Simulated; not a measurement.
# ZnCu2SiS4: unfolded bands, part 3 of 3

How much of the parent's band structure survives the superstructure in ZnCu2SiS4?

DFT, LDA, plane-wave PAW, default files, scalar-relativistic.

So far: Set-up; Unfolding onto the small cell.

**2. Unfolding onto the small cell (continued)**

How the area divides among the shells (%):

```
shell  21.2 eV  150 eV  1486.7 eV  5414.7 eV  9251.7 eV
Zn 4s      0.0     0.1        1.0        4.2        6.0
Zn 3d      5.3    30.2       25.0        8.3        3.8
Cu 4s      0.1     0.1        1.2        4.7        6.5
Cu 3d     16.8    52.7       35.2       11.1        5.1
 S 3s      0.0     4.4       23.1       59.6       68.8
 S 3p     76.7    11.4       11.9        7.1        4.4
Si 3s      0.3     0.4        2.0        4.6        5.1
```

States with weight above 0.08 nearest the zero at A of the zone, within the window kept, -8.4 to 5.0 eV (levels that the program groups as degenerate share a row):

```
E (eV)  weight, total
 -1.91           0.38
 -1.77           0.28
 -1.73           0.68
 -1.69           0.56
 -1.51           0.09
 -1.45           0.11
 -1.19           0.80
 -0.47           1.06
 -0.29           1.07
  1.57           0.80
```

At this level the gap is 1.16 eV on the path.

**3. Other settings**

This step: DFT, LDA, plane-wave PAW, default files, scalar-relativistic; changed: total_charge = -1, basis.ecutwfc = "250 eV".

Other settings are tried.

The input, input.yaml:

```yaml
crystal:
  lattice:
    - [7.4374, 0.0, 0.0]
    - [0.0, 6.4001, 0.0]
    - [0.0, 0.0, 6.1394]
  atoms:
    - { symbol: Zn, position: [0.5, 0.65253, 0.34124] }
    - { symbol: Zn, position: [0.0, 0.34747, 0.84124] }
    - { symbol: Cu, position: [0.74741, 0.82574, 0.83723] }
    - { symbol: Cu, position: [0.75259, 0.17426, 0.33723] }
    - { symbol: Cu, position: [0.25259, 0.82574, 0.83723] }
    - { symbol: Cu, position: [0.24741, 0.17426, 0.33723] }
    - { symbol: S, position: [0.76269, 0.8276, 0.4589] }
    - { symbol: S, position: [0.73731, 0.1724, 0.9589] }
    - { symbol: S, position: [0.23731, 0.8276, 0.4589] }
    - { symbol: S, position: [0.26269, 0.1724, 0.9589] }
    - { symbol: S, position: [0.5, 0.3216, 0.4961] }
    - { symbol: S, position: [0.0, 0.6784, 0.9961] }
    - { symbol: S, position: [0.5, 0.6389, 0.9632] }
    - { symbol: S, position: [0.0, 0.3611, 0.4632] }
    - { symbol: Si, position: [0.5, 0.3257, 0.8451] }
    - { symbol: Si, position: [0.0, 0.6743, 0.3451] }
kpoints:
  mp_grid: { grid: [4, 4, 4] }
scf:
  occupations: { method: fermi_dirac, width: 0.02 }
  n_extra_bands: 16
hamiltonian:
  xc: lda
  pseudopotentials: { kind: paw }
output:
  forces: true
  stress: true
  eigenstates:
    kpoints:
      - [0.0, 0.0, 0.0]
      - [0.250596, 0.124503, 0.0]
      - [-0.498808, 0.249006, 0.0]
      - [-0.248212, 0.373509, 0.0]
      - [0.002384, 0.498012, 0.0]
      - [-0.16468, -0.252983, 0.0]
      # [... 10 more points ...]
      - [-0.16468, -0.252983, 0.5]
      - [-0.331744, -0.003978, 0.5]
    e_range: [-9.0, 7.0]
    unfold: { supercell_matrix: [[2, 0, 0], [1, 2, 0], [0, 0, 1]] }
total_charge: -1
basis:
  ecutwfc: "250 eV"
```

Started as:

```console
> dft run input.yaml --threads 4 --pin off --max-ram 10240MiB --backend cpu --events-out ev --progress --plain --runs-dir out
```

Numbers of over 12 decimals in the logs are rounded to 6 here.

Output:

```text
Warning: basis.ecutwfc = 250 eV is below the records' recommended 420 eV, and the density's cutoff is lower with it unless basis.ecutrho_ratio is high enough to keep the records' density cutoff: compare with a run at a higher cutoff
[...]
Crystal: 16 atoms, lattice volume = 292.236 Å³
Basis set: ecut = 250 eV, 2625 PW (Γ)
Bands: 95, of which v1, the nominal top of the filled ones, is band 79 counted from 1 (78 counted from 0)
Symmetry: 4 space group operations
[...]
k-points: 27 of 64 (time reversal used)
[...]
SCF iter   1: F=—  HF=-40882.325544 eV  |F-HF|=—  |Δ(HF+E_count)|=         —  Δρ=1.35e-1  dr2=3.78e1  ethr=1.77e-3  ⟨swp⟩=6.1  Hψ=10382  notcnv=0  defer=52
[...]
SCF iter  11: F=-40876.086177 eV  HF=-40876.086177 eV  |F-HF|=1.96e-8  |Δ(HF+E_count)|=   2.58e-8  Δρ=4.11e-6  dr2=4.32e-8  ethr=6.37e-11  ⟨swp⟩=11.2  Hψ=11469  notcnv=0
SCF 1 converged in 11 iterations: F = -40876.086177 eV  dr2 = 4.32e-8
[...]
NSCF: frozen V_eff on 18 k-points
SCF converged after 11 iterations
Free energy (F): -40876.086177 eV
[...]
Internal energy: -40876.083610 eV  (E = F + TS)
E sigma→0 (E₀):  -40876.084894 eV
Entropy (-TS):   -0.002567 eV (-0.160 meV/atom)
Fermi energy:    9.547008 eV
[...]
--- Forces (eV/Å), atoms counted from 1 ---
  atom   1  Zn     0.00000000     0.18089294     0.17610782
  atom   2  Zn     0.00000000    -0.18089294     0.17610782
  atom   3  Cu     0.00595794    -0.00494834    -0.03099235
  atom   4  Cu    -0.00595794     0.00494834    -0.03099235
  atom   5  Cu    -0.00595794    -0.00494834    -0.03099235
  atom   6  Cu     0.00595794     0.00494834    -0.03099235
  atom   7  S     -0.44209250     0.35934557     0.25979399
  atom   8  S      0.44209250    -0.35934557     0.25979399
  atom   9  S      0.44209250     0.35934557     0.25979399
  atom  10  S     -0.44209250    -0.35934557     0.25979399
  atom  11  S      0.00000000    -0.26819645    -0.53507822
  atom  12  S      0.00000000     0.26819645    -0.53507822
  atom  13  S      0.00000000     0.65586023    -0.18201267
  atom  14  S      0.00000000    -0.65586023    -0.18201267
  atom  15  Si     0.00000000    -0.09063684     0.08004586
  atom  16  Si     0.00000000     0.09063684     0.08004586
  max |Σ_I F_I| component: 6.67e-3 eV/Å
--- Stress (GPa, compression-positive) ---
       -0.851262       0.000000       0.000000
        0.000000      -3.434196       0.000000
        0.000000       0.000000      -4.007362
  P = ⅓ Tr σ = -2.7643 GPa (-27.643 kbar)
--- Band table (eV; the first three rows and the last of 27) ---
  k-point 0: bands = [... 75 lower, 7.0679, 7.1527, 7.2941, 8.7215, 9.3215, 9.8944, 10.4566, 10.6799, ... 12 higher]
  k-point 1: bands = [... 75 lower, 6.9245, 7.0852, 7.1740, 9.1598, 9.1965, 10.0058, 10.3840, 10.4297, ... 12 higher]
  k-point 2: bands = [... 75 lower, 6.8513, 7.0005, 7.0005, 9.1408, 9.1408, 10.1677, 10.1677, 10.6392, ... 12 higher]
  k-point 26: bands = [... 75 lower, 6.3007, 6.5134, 6.5134, 10.2094, 10.2094, 10.3931, 10.3931, 10.7555, ... 12 higher]
```

Run time: 14 s. Hardware: 4 threads of Intel Xeon Platinum 8375C at 2.90GHz (Ice Lake), shared host; peak memory 0.98 GiB; 55 s of CPU time.

Residual by cycle:

cycle, log10 residual and a bar from the least value:
```
        1        1.6 #############################
        2        2.0 ##############################
        3        1.0 ###########################
        4        0.3 ########################
        5       -0.5 ######################
        6       -1.3 ###################
        7       -2.4 ################
        8       -4.5 #########
        9       -5.4 ######
       10       -6.8 ##
       11       -7.4
```

The run finished with changed settings (total_charge = -1 and basis.ecutwfc = "250 eV"); it serves as a test.

Side by side:

```
                    quantity   this run  sound run  difference
            free energy (eV)  -40876.09  -40897.99        21.9
energy at zero smearing (eV)  -40876.08  -40897.99        21.9
           Fermi energy (eV)     9.5470     8.1384        1.41
              pressure (GPa)    -2.7643    -5.1314        2.37
```

The two runs differ clearly in the pressure: -2.76 GPa against -5.13 GPa.

**4. Outcome**

| Quantity | Value |
| --- | --- |
| least gap of the main run, on its meshes and path | 1.16 eV |
| valence top among the solved points | 0.00 eV, weight 0.56 at (0.00, 0.00, 0.00) of the small cell's zone |
| conduction bottom among the solved points | 1.16 eV, weight 0.68 at (0.00, 0.00, 0.00) of the small cell's zone |
| weight of the stored levels near the edges (6 eV each way at most) held by levels of under half a state | 60 %, in 20.2 levels a point |
| strongest listed peak within 13 eV of the zero, at 1486.7 eV | 7.3 eV binding, mostly Zn 3d |
| strongest listed peak within 13 eV of the zero, at 21.2 eV | 3.4 eV binding, mostly S 3p |
| Zn 3d centre of the filled part | -7.14 eV (10.0 states an atom) |

In words: In ZnCu2SiS4, 12 % of the unfolded weight of the stored levels near the edges (6 eV each way at most) lies in levels of weight 0.8 or more, which follow one band of the small cell, and 60 % in levels under 0.5 (counting the strongest levels, 40 or so a point); close or degenerate levels can share a band's weight without a visible splitting, and the cell has a gap of 1.16 eV. At 21.2 eV the valence spectrum has its highest listed peaks within 10.8 eV at 0.7 eV (S 3p), 1.8 eV (Cu 3d), 3.4 eV (S 3p), 4.6 eV (S 3p) and 7.3 eV (Zn 3d). At 1486.7 eV the valence spectrum has its highest listed peaks within 13 eV at 1.8 eV (Cu 3d), 3.3 eV (Cu 3d) and 7.3 eV (Zn 3d). The shell named is the one with most of the intensity, cross sections included, not always the one with most states there. In the main run, from 1486.7 eV towards hard X-rays the S 3s share grows by 46 points, as its cross section falls more slowly with photon energy than those of the shells it gains on. Semilocal functionals put filled localised shells such as Zn 3d too near the top of the filled states. Semilocal Kohn–Sham gaps are too small. The cell isn't relaxed at this level (forces up to 0.81 eV/Å). The small cell is a construct: the lattice that results if the sites told apart by the superstructure are taken as alike. No such crystal need exist. Point labels of the unfolded spectra are those of the small cell's ideal zone; band tables of other cells use their own zones, and a strained cell shifts the points a little. In an ordered cell, fractional weights come from the new period, which folds the small cell's bands onto each other and mixes them.

[Logs are printed without paths, hosts, clocks, repeated set-up lines and the standing remarks that a program may print on its own settings, such as how far it seeks lower states.]

[Hosts, paths, dates, database ids (printed as entryN), source tags and the programs' standing remarks are cut or masked in the printed files.]

[Maps of the electrostatic potential energy from the program leave out the sawtooth potential of an applied field or a dipole correction, so their vacuum need not be flat; work functions include it.]
